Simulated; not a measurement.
**Charge state +1 of V_K (site 1) in K2MoO4 (C2/m)**

How does the lattice of K2MoO4 (C2/m) respond to V_K (site 1) at charge +1, and which states lie at the filling edge? The model is a cell of 56 host atoms with 1 K taken out.

Main program and level: unnamed code; plane-wave PAW DFT, PBEsol; relaxation and single points of a defect supercell at fixed charge in a uniform background.

### Step 1. Starting point

The cell holds 55 atoms: 15 K, 8 Mo and 32 O. Cell: a = 9.638 Å, b = 11.282 Å, c = 13.703 Å, α = 44.1°, β = 91.4°, γ = 81.4°. It derives from K2MoO4 (space group C2/m). Nearest the centre at fractional (0.296, 0.453, 0.704): O41 at 2.65 Å, O37 at 2.75 Å, O25 at 2.75 Å, O45 at 2.75 Å, O35 at 2.91 Å, O28 at 2.91 Å, O51 at 3.20 Å, O48 at 3.20 Å. The cell carries charge +1.

Screening for the image-charge correction: ε∞ = (2.71, 2.75, 2.72), ε0 = principal values (5.40, 6.49, 13.84), from a response run on this crystal (DFPT, PBEsol) at that run's own cell.

The cell's shortest repeat is 9.6 Å.

The total moment is held at 2 μB.

### Step 2. Relaxing the atoms, PBEsol

Each atom starts 0.05 Å or so off its site in a random direction: a symmetric start keeps its symmetry, and would miss off-centre moves and Jahn–Teller distortions. Forces are taken at one point at (¼, ¼, ¼). The cell holds 1 electron fewer than the neutral one, with a uniform background that keeps it neutral on the whole. The moment is locked at 2 μB to get this spin state; other moments, where tried, are runs of their own.

qp1_M2.relax/input.yaml reads:

```yaml
crystal:
  lattice:
    - [-3.24276049, 6.0559037, 6.76040207]
    - [9.04886798, 0.0, 6.73828767]
    - [12.29162847, 6.0559037, -0.0221144]
  atoms:
    - { symbol: K, position: [0.13761593, 0.62723073, 0.36238407] }
    - { symbol: K, position: [0.13761593, 0.62723073, 0.86238407] }
    - { symbol: K, position: [0.63761593, 0.12723073, 0.36238407] }
    - { symbol: K, position: [0.63761593, 0.12723073, 0.86238407] }
    - { symbol: K, position: [0.36238407, 0.87276927, 0.13761593] }
    - { symbol: K, position: [0.36238407, 0.87276927, 0.63761593] }
    - { symbol: K, position: [0.86238407, 0.37276927, 0.13761593] }
    - { symbol: K, position: [0.86238407, 0.37276927, 0.63761593] }
    - { symbol: K, position: [0.20372179, 0.04731594, 0.29627821] }
    - { symbol: K, position: [0.20372179, 0.04731594, 0.79627821] }
    - { symbol: K, position: [0.70372179, 0.54731594, 0.29627821] }
    - { symbol: K, position: [0.70372179, 0.54731594, 0.79627821] }
    - { symbol: K, position: [0.29627821, 0.45268406, 0.20372179] }
    - { symbol: K, position: [0.29627821, 0.45268406, 0.70372179] }
    - { symbol: K, position: [0.79627821, 0.95268406, 0.20372179] }
    - { symbol: K, position: [0.79627821, 0.95268406, 0.70372179] }
    - { symbol: Mo, position: [0.47504714, 0.29941831, 0.02495286] }
    - { symbol: Mo, position: [0.47504714, 0.29941831, 0.52495286] }
    - { symbol: Mo, position: [0.97504714, 0.79941831, 0.02495286] }
    - { symbol: Mo, position: [0.97504714, 0.79941831, 0.52495286] }
    - { symbol: Mo, position: [0.02495286, 0.20058169, 0.47504714] }
    - { symbol: Mo, position: [0.02495286, 0.20058169, 0.97504714] }
    - { symbol: Mo, position: [0.52495286, 0.70058169, 0.47504714] }
    - { symbol: Mo, position: [0.52495286, 0.70058169, 0.97504714] }
    - { symbol: O, position: [0.41436176, 0.51096924, 0.34694589] }
    - { symbol: O, position: [0.41436176, 0.51096924, 0.84694589] }
    - { symbol: O, position: [0.91436176, 0.01096924, 0.34694589] }
    - { symbol: O, position: [0.91436176, 0.01096924, 0.84694589] }
    - { symbol: O, position: [0.34694589, 0.72772311, 0.41436176] }
    - { symbol: O, position: [0.34694589, 0.72772311, 0.91436176] }
    - { symbol: O, position: [0.84694589, 0.22772311, 0.41436176] }
    - { symbol: O, position: [0.84694589, 0.22772311, 0.91436176] }
    - { symbol: O, position: [0.08563824, 0.98903076, 0.15305411] }
    - { symbol: O, position: [0.08563824, 0.98903076, 0.65305411] }
    - { symbol: O, position: [0.58563824, 0.48903076, 0.15305411] }
    - { symbol: O, position: [0.58563824, 0.48903076, 0.65305411] }
    - { symbol: O, position: [0.15305411, 0.77227689, 0.08563824] }
    - { symbol: O, position: [0.15305411, 0.77227689, 0.58563824] }
    - { symbol: O, position: [0.65305411, 0.27227689, 0.08563824] }
    - { symbol: O, position: [0.65305411, 0.27227689, 0.58563824] }
    - { symbol: O, position: [0.13656592, 0.22467252, 0.36343408] }
    - { symbol: O, position: [0.13656592, 0.22467252, 0.86343408] }
    - { symbol: O, position: [0.63656592, 0.72467252, 0.36343408] }
    - { symbol: O, position: [0.63656592, 0.72467252, 0.86343408] }
    - { symbol: O, position: [0.36343408, 0.27532748, 0.13656592] }
    - { symbol: O, position: [0.36343408, 0.27532748, 0.63656592] }
    - { symbol: O, position: [0.86343408, 0.77532748, 0.13656592] }
    - { symbol: O, position: [0.86343408, 0.77532748, 0.63656592] }
    - { symbol: O, position: [0.47534799, 0.14239928, 0.02465201] }
    - { symbol: O, position: [0.47534799, 0.14239928, 0.52465201] }
    - { symbol: O, position: [0.97534799, 0.64239928, 0.02465201] }
    - { symbol: O, position: [0.97534799, 0.64239928, 0.52465201] }
    - { symbol: O, position: [0.02465201, 0.35760072, 0.47534799] }
    - { symbol: O, position: [0.02465201, 0.35760072, 0.97534799] }
    - { symbol: O, position: [0.52465201, 0.85760072, 0.47534799] }
    - { symbol: O, position: [0.52465201, 0.85760072, 0.97534799] }
  supercell: [1, 1, 1]
  defects: [{ vacancy: 13 }]
total_charge: 1
basis:
  ecutwfc: 420
  xc_grid: 2
hamiltonian:
  xc: pbesol
kpoints:
  mp_grid: { grid: [1, 1, 1], shift: [0.25, 0.25, 0.25] }
magnetization:
  spin_polarized: true
  initial_magnetization: 2
  spin_locking: { lock_magnetization: hard }
scf:
  occupations: { method: fixed }
  max_iter: 60
output:
  forces: true
  charged_corrections:
    epsilon: [2.71, 2.75, 2.72]
    static_epsilon: [[6.43, 0.0, -0.24], [0.0, 13.84, 0.0], [-0.24, 0.0, 5.46]]
relax:
  f_tol: 0.02
  max_steps: 80
  random_displacement: { amplitude: 0.05, seed: 2062 }
checkpoint:
  write: "../qp1_M2.relax.run"
  compress: false
  write_wavefunctions: true
  write_every: 100000
```

The run is started by

```
dft run input.yaml --threads 4 --pin off --max-ram 7536MiB --backend cpu --events-out ev --progress --plain --runs-dir out
```

Numbers of over 12 decimals in the logs are rounded to 6 here.

The program printed:

```text
[... repeated set-up lines and file paths are left out, and long positions are rounded to six places ...]
Engine: dft, aarch64-unknown-linux-gnu
Pseudopotentials: kind: paw
Pseudopotential: K, paw, valence charge 9, recommended cutoff 420 eV (normal), K.paw
Pseudopotential: Mo, paw, valence charge 14, recommended cutoff 420 eV (normal), Mo.paw
Pseudopotential: O, paw, valence charge 6, recommended cutoff 420 eV (normal), O.paw
Functional definition: PBEsol
  exchange = pbesol_x
  correlation = pbesol_c
Crystal: 55 atoms, lattice volume = 1005.578 Å³
Basis set: ecut = 420 eV, 19613 PW (Γ), exchange–correlation on 144×160×192 points (8 copies of the dense FFT grid, shifted against one another)
Bands: 275, of which v1, the nominal top of the filled ones, is band 219 counted from 1 (218 counted from 0)
Symmetry: 1 space group operations
k-points: 1
Non-local potential: K, projectors of the file, l = 0: 3, l = 1: 2, l = 2: 2
Non-local potential: Mo, projectors of the file, l = 0: 3, l = 1: 2, l = 2: 2, l = 3: 1
Non-local potential: O, projectors of the file, l = 0: 2, l = 1: 2, l = 2: 1
PAW form: soft (Blöchl's): semilocal exchange-correlation on the pseudo side does not see the compensation charge
PAW frozen core: K, regenerated for the run's functional, and the local potential with it (the file was generated under x = pbe(κ = 0.804, μ = 0.219515), c = pbe(β = 0.066725))
PAW frozen core: Mo, regenerated for the run's functional, and the local potential with it (the file was generated under x = pbe(κ = 0.804, μ = 0.219515), c = pbe(β = 0.066725))
PAW frozen core: O, regenerated for the run's functional, and the local potential with it (the file was generated under x = pbe(κ = 0.804, μ = 0.219515), c = pbe(β = 0.066725))
PAW one-centre angular grid: K, 110 points (default); XC on 64 Gauss nodes
PAW one-centre angular grid: Mo, 590 points (default); XC on 64 Gauss nodes
PAW one-centre angular grid: O, 110 points (default); XC on 64 Gauss nodes
Initial density: superposition of atomic densities (chi_scale 0.1, normalization cell, long waves kept (reshape's long-wave potential 0.38 eV rms))
Starting moments: Σ|m| = 2 μB on 55 of 55 sites
Initial wavefunctions: pseudopotential atomic-orbital guess
Functional: x = pbesol(κ = 0.804, μ = 0.123457), c = pbesol(β = 0.046)
SCF iter   1: F=—  HF=-79941.390944 eV  |F-HF|=—  |Δ(HF+E_count)|=         —  Δρ=4.71e-2 (↑4.09e-2 ↓4.71e-2)  dr2=1.52e2  dr2_m=1.19e0  M=2.000 μB ∫|m|=2.150 μB  β_m=0.30  ethr=3.10e-3  ⟨swp⟩=5.0  Hψ=1620  notcnv=0  defer=104
preconditioner: auto → Resta (q_TF=auto, 2.375 Å⁻¹)  ε∞=3.4  [insulator: Δε(μ)=0.064 eV  Ē_g=13.945 eV  n_scr=228 (ndim 8)  ℏωp=21.7 eV  f_vac=0.021  ε∞_Penn≈3.4]
spin=Collinear: Resta preconditioning applied to the charge; magnetization (m = ρ↑ − ρ↓) channel mixes plain (no charge-response kernel on spin).
SCF iter   2: F=—  HF=-79913.478785 eV  |F-HF|=—  |Δ(HF+E_count)|=    2.79e1  Δρ=3.15e-2 (↑2.25e-2 ↓3.15e-2)  dr2=4.14e1  dr2_m=8.71e-1  M=2.000 μB ∫|m|=2.269 μB  β_m=0.37  ethr=3.10e-3  ⟨swp⟩=3.0  Hψ=1039  notcnv=0  defer=101
SCF iter   3: F=—  HF=-79906.650457 eV  |F-HF|=—  |Δ(HF+E_count)|=    6.83e0  Δρ=2.98e-2 (↑1.52e-2 ↓2.98e-2)  dr2=2.48e1  dr2_m=9.40e-1  M=2.000 μB ∫|m|=2.317 μB  β_m=0.35  ethr=3.10e-3  ⟨swp⟩=3.5  Hψ=1120  notcnv=0  defer=104
SCF iter   4: F=—  HF=-79903.264378 eV  |F-HF|=—  |Δ(HF+E_count)|=    3.39e0  Δρ=2.44e-2 (↑8.03e-3 ↓2.44e-2)  dr2=1.46e1  dr2_m=1.09e0  M=2.000 μB ∫|m|=2.452 μB  β_m=0.41  ethr=3.10e-3  ⟨swp⟩=2.0  Hψ=853  notcnv=0  defer=105
SCF iter   5: F=—  HF=-79903.019964 eV  |F-HF|=—  |Δ(HF+E_count)|=   2.44e-1  Δρ=1.91e-2 (↑8.22e-3 ↓1.91e-2)  dr2=8.75e0  dr2_m=4.97e-1  M=2.000 μB ∫|m|=2.389 μB  β_m=0.36  ethr=3.10e-3  ⟨swp⟩=2.5  Hψ=890  notcnv=0  defer=97
SCF iter   6: F=—  HF=-79902.728707 eV  |F-HF|=—  |Δ(HF+E_count)|=   2.91e-1  Δρ=2.70e-2 (↑4.97e-3 ↓2.70e-2)  dr2=1.72e1  dr2_m=1.41e0  M=2.000 μB ∫|m|=2.512 μB  β_m=0.29  ethr=2.00e-3  ⟨swp⟩=2.0  Hψ=721  notcnv=0  defer=100
SCF iter   7: F=—  HF=-79902.159306 eV  |F-HF|=—  |Δ(HF+E_count)|=   5.69e-1  Δρ=1.41e-2 (↑3.58e-3 ↓1.41e-2)  dr2=3.86e0  dr2_m=3.79e-1  M=2.000 μB ∫|m|=2.456 μB  β_m=0.29  ethr=2.00e-3  ⟨swp⟩=1.5  Hψ=535  notcnv=0  defer=103
SCF iter   8: F=—  HF=-79902.027567 eV  |F-HF|=—  |Δ(HF+E_count)|=   1.32e-1  Δρ=1.22e-2 (↑3.12e-3 ↓1.22e-2)  dr2=3.00e0  dr2_m=2.94e-1  M=2.000 μB ∫|m|=2.457 μB  β_m=0.30  ethr=8.82e-4  ⟨swp⟩=1.5  Hψ=456  notcnv=0  defer=106
SCF iter   9: F=—  HF=-79901.841399 eV  |F-HF|=—  |Δ(HF+E_count)|=   1.86e-1  Δρ=7.83e-3 (↑2.17e-3 ↓7.83e-3)  dr2=1.26e0  dr2_m=1.41e-1  M=2.000 μB ∫|m|=2.458 μB  β_m=0.36  ethr=6.84e-4  ⟨swp⟩=1.5  Hψ=589  notcnv=0  defer=107
SCF iter  10: F=—  HF=-79901.863033 eV  |F-HF|=—  |Δ(HF+E_count)|=   2.16e-2  Δρ=1.26e-2 (↑1.42e-3 ↓1.26e-2)  dr2=3.21e0  dr2_m=3.51e-1  M=2.000 μB ∫|m|=2.501 μB  β_m=0.25  ethr=2.87e-4  ⟨swp⟩=2.0  Hψ=480  notcnv=0  defer=108  recentre
SCF iter  11: F=—  HF=-79901.801249 eV  |F-HF|=—  |Δ(HF+E_count)|=   6.18e-2  Δρ=6.70e-3 (↑1.52e-3 ↓6.70e-3)  dr2=6.69e-1  dr2_m=8.70e-2  M=2.000 μB ∫|m|=2.449 μB  β_m=0.25  ethr=2.87e-4  ⟨swp⟩=2.0  Hψ=468  notcnv=0  defer=106
SCF iter  12: F=—  HF=-79901.792392 eV  |F-HF|=—  |Δ(HF+E_count)|=   8.86e-3  Δρ=2.15e-3 (↑1.08e-3 ↓2.15e-3)  dr2=9.66e-2  dr2_m=9.44e-3  M=2.000 μB ∫|m|=2.450 μB  β_m=0.27  ethr=1.53e-4  ⟨swp⟩=1.0  Hψ=588  notcnv=0  defer=108
SCF iter  13: F=—  HF=-79901.803260 eV  |F-HF|=—  |Δ(HF+E_count)|=   1.09e-2  Δρ=4.62e-3 (↑6.45e-4 ↓4.62e-3)  dr2=3.07e-1  dr2_m=4.65e-2  M=2.000 μB ∫|m|=2.469 μB  β_m=0.31  ethr=2.21e-5  ⟨swp⟩=2.5  Hψ=553  notcnv=0  defer=108  recentre
SCF iter  14: F=—  HF=-79901.823248 eV  |F-HF|=—  |Δ(HF+E_count)|=   2.00e-2  Δρ=8.95e-3 (↑7.05e-4 ↓8.95e-3)  dr2=1.40e0  dr2_m=1.72e-1  M=2.000 μB ∫|m|=2.488 μB  β_m=0.19  ethr=2.21e-5  ⟨swp⟩=2.0  Hψ=600  notcnv=0  defer=108
SCF iter  15: F=—  HF=-79901.807214 eV  |F-HF|=—  |Δ(HF+E_count)|=   1.60e-2  Δρ=3.27e-3 (↑3.70e-4 ↓3.27e-3)  dr2=2.04e-1  dr2_m=2.26e-2  M=2.000 μB ∫|m|=2.473 μB  β_m=0.18  ethr=2.21e-5  ⟨swp⟩=1.5  Hψ=456  notcnv=0  defer=107
SCF iter  16: F=—  HF=-79901.803435 eV  |F-HF|=—  |Δ(HF+E_count)|=   3.78e-3  Δρ=2.08e-3 (↑3.03e-4 ↓2.08e-3)  dr2=8.10e-2  dr2_m=1.01e-2  M=2.000 μB ∫|m|=2.472 μB  β_m=0.15  ethr=2.21e-5  ⟨swp⟩=1.5  Hψ=453  notcnv=0  defer=106
SCF iter  17: F=—  HF=-79901.803643 eV  |F-HF|=—  |Δ(HF+E_count)|=   2.08e-4  Δρ=5.35e-4 (↑2.59e-4 ↓5.35e-4)  dr2=3.46e-3  dr2_m=8.62e-4  M=2.000 μB ∫|m|=2.473 μB  β_m=0.17  ethr=1.85e-5  ⟨swp⟩=1.0  Hψ=516  notcnv=0  defer=102
[...]
SCF iter   7: F=—  HF=-79903.087946 eV  |F-HF|=—  |Δ(HF+E_count)|=   2.13e-4  Δρ=5.02e-5 (↑2.41e-5 ↓5.02e-5)  dr2=4.72e-5  dr2_m=4.31e-6  M=2.000 μB ∫|m|=2.482 μB  β_m=0.17  ethr=1.25e-8  ⟨swp⟩=1.0  Hψ=462  notcnv=0  defer=88
SCF iter   8: F=—  HF=-79903.087946 eV  |F-HF|=—  |Δ(HF+E_count)|=   6.22e-7  Δρ=2.13e-5 (↑1.72e-5 ↓2.13e-5)  dr2=8.95e-6  dr2_m=5.88e-7  M=2.000 μB ∫|m|=2.482 μB  β_m=0.27  ethr=1.08e-8  ⟨swp⟩=1.0  Hψ=462  notcnv=0  defer=88
SCF iter   9: F=—  HF=-79903.087946 eV  |F-HF|=—  |Δ(HF+E_count)|=   7.10e-7  Δρ=2.13e-5 (↑8.86e-6 ↓2.13e-5)  dr2=9.04e-6  dr2_m=7.98e-7  M=2.000 μB ∫|m|=2.482 μB  β_m=0.22  ethr=2.04e-9  ⟨swp⟩=3.0  Hψ=863  notcnv=0  defer=88
SCF iter  10: F=—  HF=-79903.087946 eV  |F-HF|=—  |Δ(HF+E_count)|=   1.88e-8  Δρ=5.77e-6 (↑4.52e-6 ↓5.77e-6)  dr2=7.79e-7  dr2_m=6.13e-8  M=2.000 μB ∫|m|=2.482 μB  β_m=0.26  ethr=2.04e-9  ⟨swp⟩=1.0  Hψ=462  notcnv=0  defer=88
SCF iter  11: F=—  HF=-79903.087946 eV  |F-HF|=—  |Δ(HF+E_count)|=   1.83e-7  Δρ=4.19e-6 (↑3.24e-6 ↓4.19e-6)  dr2=3.46e-7  dr2_m=3.76e-8  M=2.000 μB ∫|m|=2.482 μB  β_m=0.46  ethr=1.78e-10  ⟨swp⟩=1.0  Hψ=462  notcnv=0  defer=88
SCF iter  12: F=—  HF=-79903.087947 eV  |F-HF|=—  |Δ(HF+E_count)|=   2.09e-7  Δρ=4.68e-6 (↑2.08e-6 ↓4.68e-6)  dr2=4.70e-7  dr2_m=3.59e-8  M=2.000 μB ∫|m|=2.482 μB  β_m=0.42  ethr=7.90e-11  ⟨swp⟩=2.0  Hψ=652  notcnv=0  defer=88
SCF iter  13: F=—  HF=-79903.087947 eV  |F-HF|=—  |Δ(HF+E_count)|=   7.29e-8  Δρ=9.53e-6 (↑1.16e-6 ↓9.53e-6)  dr2=1.65e-6  dr2_m=1.86e-7  M=2.000 μB ∫|m|=2.482 μB  β_m=0.28  ethr=7.90e-11  ⟨swp⟩=2.0  Hψ=718  notcnv=0  defer=88  recentre
SCF iter  14: F=—  HF=-79903.087947 eV  |F-HF|=—  |Δ(HF+E_count)|=   3.92e-8  Δρ=4.26e-6 (↑8.63e-7 ↓4.26e-6)  dr2=3.33e-7  dr2_m=3.69e-8  M=2.000 μB ∫|m|=2.482 μB  β_m=0.21  ethr=7.90e-11  ⟨swp⟩=1.5  Hψ=532  notcnv=0  defer=88
iter 15 did not close the SCF: its close was put off for a magnetic moment that had not settled (scf_convergence_deferred on its scf_iter line)
SCF iter  15: F=-79903.087947 eV  HF=-79903.087947 eV  |F-HF|=1.54e-8  |Δ(HF+E_count)|=   5.63e-9  Δρ=1.33e-6 (↑5.46e-7 ↓1.33e-6)  dr2=3.72e-8  dr2_m=3.49e-9  M=2.000 μB ∫|m|=2.482 μB  β_m=0.23  ethr=2.28e-11  ⟨swp⟩=2.0  Hψ=1054  notcnv=0
SCF iter  16: F=-79903.087947 eV  HF=-79903.087947 eV  |F-HF|=4.02e-9  |Δ(HF+E_count)|=   2.62e-9  Δρ=5.78e-7 (↑4.74e-7 ↓5.78e-7)  dr2=8.33e-9  dr2_m=2.99e-10  M=2.000 μB ∫|m|=2.482 μB  ethr=8.49e-12  ⟨swp⟩=1.0  Hψ=1020  notcnv=0
SCF 8 converged in 16 iterations: F = -79903.087947 eV  dr2 = 8.33e-9
relax step   8: F+E_penalty+E_count = -79903.08794669 eV  Δ(F+E_penalty+E_count) = -4.108e-4 eV  max|allowed force component| = 1.099e-2 eV/Å  Δτ_max = 0.0066 Å  (16 SCF iters, accepted)
NSCF: frozen V_eff on 1 k-points
the band table was solved once a step of the walk had ended and its energy, with any forces and stress, was formed, with the checks that follow a solve (2310 applications of the Hamiltonian). They found nothing against the state; [...]
SCF converged after 16 iterations
Stability checked in part: among states of this total moment the steps that led to this state did not find it unstable. No probe was made; neither looks for a lower state of another moment (fixed_total_moment; see scf.lower_state_search)
Magnetization: 2.0000 μB (220.0000 up, 218.0000 down)
Absolute magnetization: 2.4822 μB (∫|ρ↑−ρ↓|, with the PAW one-centre terms)
Spin contamination: 0.0049 ħ² per cell (⟨S²⟩ above its minimum at these occupations)
Per-site moments (μB) at R_I (Å): [(-8.951499999087296e-5, 1.093122), (-0.000357835, 1.103454), (-0.00020463, 1.101329), [... 52 left out ...]
Free energy (F): -79903.087947 eV
Harris-Foulkes:  -79903.087947 eV  (|F-HF|=4.02e-9)
Internal energy: -79903.087947 eV  (E = F + TS)
E sigma→0 (E₀):  -79903.087947 eV
Fermi energy:    3.033081 (↑ 2.911051, ↓ 3.033081) eV
--- Per-component energies (eV) ---
  E_band       = -4316.904977
  E_kinetic    = 12869.411730
  E_local      = -36911.024535  (includes V_loc(G=0)·N_el)
  E_nonlocal   = 2890.101194
  E_hartree    = 13396.298994
  E_xc         = -5765.061805
  E_vxc        = -7235.180392  (∫ρ·V_xc dr)
  E_paw        = -41434.413414  (= ΣΔE_a)
  E_vpaw       = -2722.887858  (= ΣTr[D̂ρ^β])
  E_aug_tail   = 0.078178  (compensation charges beyond the density's cutoff)
  E_ewald      = -24952.900173
  E_core_change = 4.421885  (= ΣΔE_core)
  E_smearing   = -0.000000  (= −TS)
  E_closure    = -0.000000  (closes the sum)
  E_deformation_potential = 12.674936  (in the stress; not in F)
  Σ components = -79903.087947   (vs F -79903.087947, Δ=0.00e0)
--- Forces (eV/Å), atoms counted from 1 ---
  atom   1  K     -0.00008007     0.00063527     0.00022298
  atom   2  K     -0.00079816    -0.00234188    -0.00006267
  [... 16 atoms left out ...]
  atom  19  Mo     0.00544733     0.01098885     0.00992011
  [... 2 atoms left out ...]
  atom  22  Mo     0.00752246    -0.00616336    -0.00480396
  [... 2 atoms left out ...]
  atom  25  O      0.00121762    -0.00208384    -0.00080705
  [... 2 atoms left out ...]
  atom  28  O     -0.00059844     0.00272052     0.00447399
  [... 6 atoms left out ...]
  atom  35  O      0.00018199     0.00131302    -0.00163203
  [... 1 atom left out ...]
  atom  37  O      0.00230026    -0.00786384    -0.00580384
  [... 3 atoms left out ...]
  atom  41  O     -0.00294908    -0.00166326     0.00351424
  [... 3 atoms left out ...]
  atom  45  O     -0.00030974    -0.00141523     0.00031938
  [... 2 atoms left out ...]
  atom  48  O     -0.00175826     0.00110581    -0.00358859
  [... 2 atoms left out ...]
  atom  51  O     -0.01040751    -0.00200653    -0.00788727
  [... 4 atoms left out ...]
  max |Σ_I F_I| component: 1.68e-5 eV/Å
--- Charged-cell corrections in eV (Makov–Payne, q = +1.000 e, ε = [[6.430, 0.000, -0.240], [0.000, 13.840, 0.000], [-0.240, 0.000, 5.460]]) ---
  F (periodic)     = -79903.087947  (uncorrected; the corrections below are reported, never added to it)
  E_corr1          = +0.250368  (monopole, q²α_M/2ε̄L, of the cell on which ε is isotropic)
  F Makov-Payne    = -79902.837579  (F + E_corr1; no measured alignment; for a localised charge, not one spread in a band: unchecked)
  no potential alignment in this run, which stands beside a crystal: run the host's input off dft write-host-input, and read the two finished runs by dft place-levels (neither reads a slab, a wire or a sheet, whose cell leaves a vacuum)
--- Band table (eV) ---
  k-point 0 ↑: bands = ["-57.0517", "-57.0355", "-57.0346", "-57.0222", [... 267 left out ...] "11.6389", "11.7299", "11.7836", "11.8397"]
  k-point 0 ↓: bands = ["-57.0729", "-57.0470", "-57.0461", "-57.0425", [... 267 left out ...] "11.6526", "11.7497", "11.7973", "11.8525"]
--- Relaxed structure (8 steps of the walk, 8 accepted, 0 SCFs on fresh bases) ---
  F+E_penalty+E_count = -79903.08794669 eV   max|allowed force component| = 1.099e-2 eV/Å
  atoms:
    - { symbol: K, position: [0.153170, 0.601516, 0.400384] }
    - { symbol: K, position: [0.139644, 0.619797, 0.858965] }
    [... 16 atoms left out ...]
    - { symbol: Mo, position: [0.972328, 0.803046, 0.523413] }
    [... 2 atoms left out ...]
    - { symbol: Mo, position: [0.528596, 0.702444, 0.474602] }
    [... 2 atoms left out ...]
    - { symbol: O, position: [0.420706, 0.512550, 0.849111] }
    [... 2 atoms left out ...]
    - { symbol: O, position: [0.351324, 0.736730, 0.406390] }
    [... 6 atoms left out ...]
    - { symbol: O, position: [0.597267, 0.491744, 0.649584] }
    [... 1 atom left out ...]
    - { symbol: O, position: [0.152938, 0.783071, 0.573236] }
    [... 3 atoms left out ...]
    - { symbol: O, position: [0.131359, 0.214087, 0.870519] }
    [... 3 atoms left out ...]
    - { symbol: O, position: [0.365728, 0.261701, 0.634567] }
    [... 2 atoms left out ...]
    - { symbol: O, position: [0.479125, 0.135679, 0.034898] }
    [... 2 atoms left out ...]
    - { symbol: O, position: [0.960468, 0.653563, 0.516533] }
    [... 4 atoms left out ...]
```

It took 5.5 min on 4 threads of Arm Neoverse V2, shared host; peak memory 3.2 GiB.

(Continued in part 2 of 2.)

[Logs are printed without paths, hosts, clocks, repeated set-up lines and the standing remarks that a program may print on its own settings, such as how far it seeks lower states.]

[Hosts, paths, dates, database ids (printed as entryN), source tags and the programs' standing remarks are cut or masked in the printed files.]

[A defect's name tells the site on which it was built; relaxed atoms can leave that site.]

[For some hosts the program warned that the k-mesh of the response run may be too coarse for force constants and the static dielectric constant; such warnings are not shown here.]
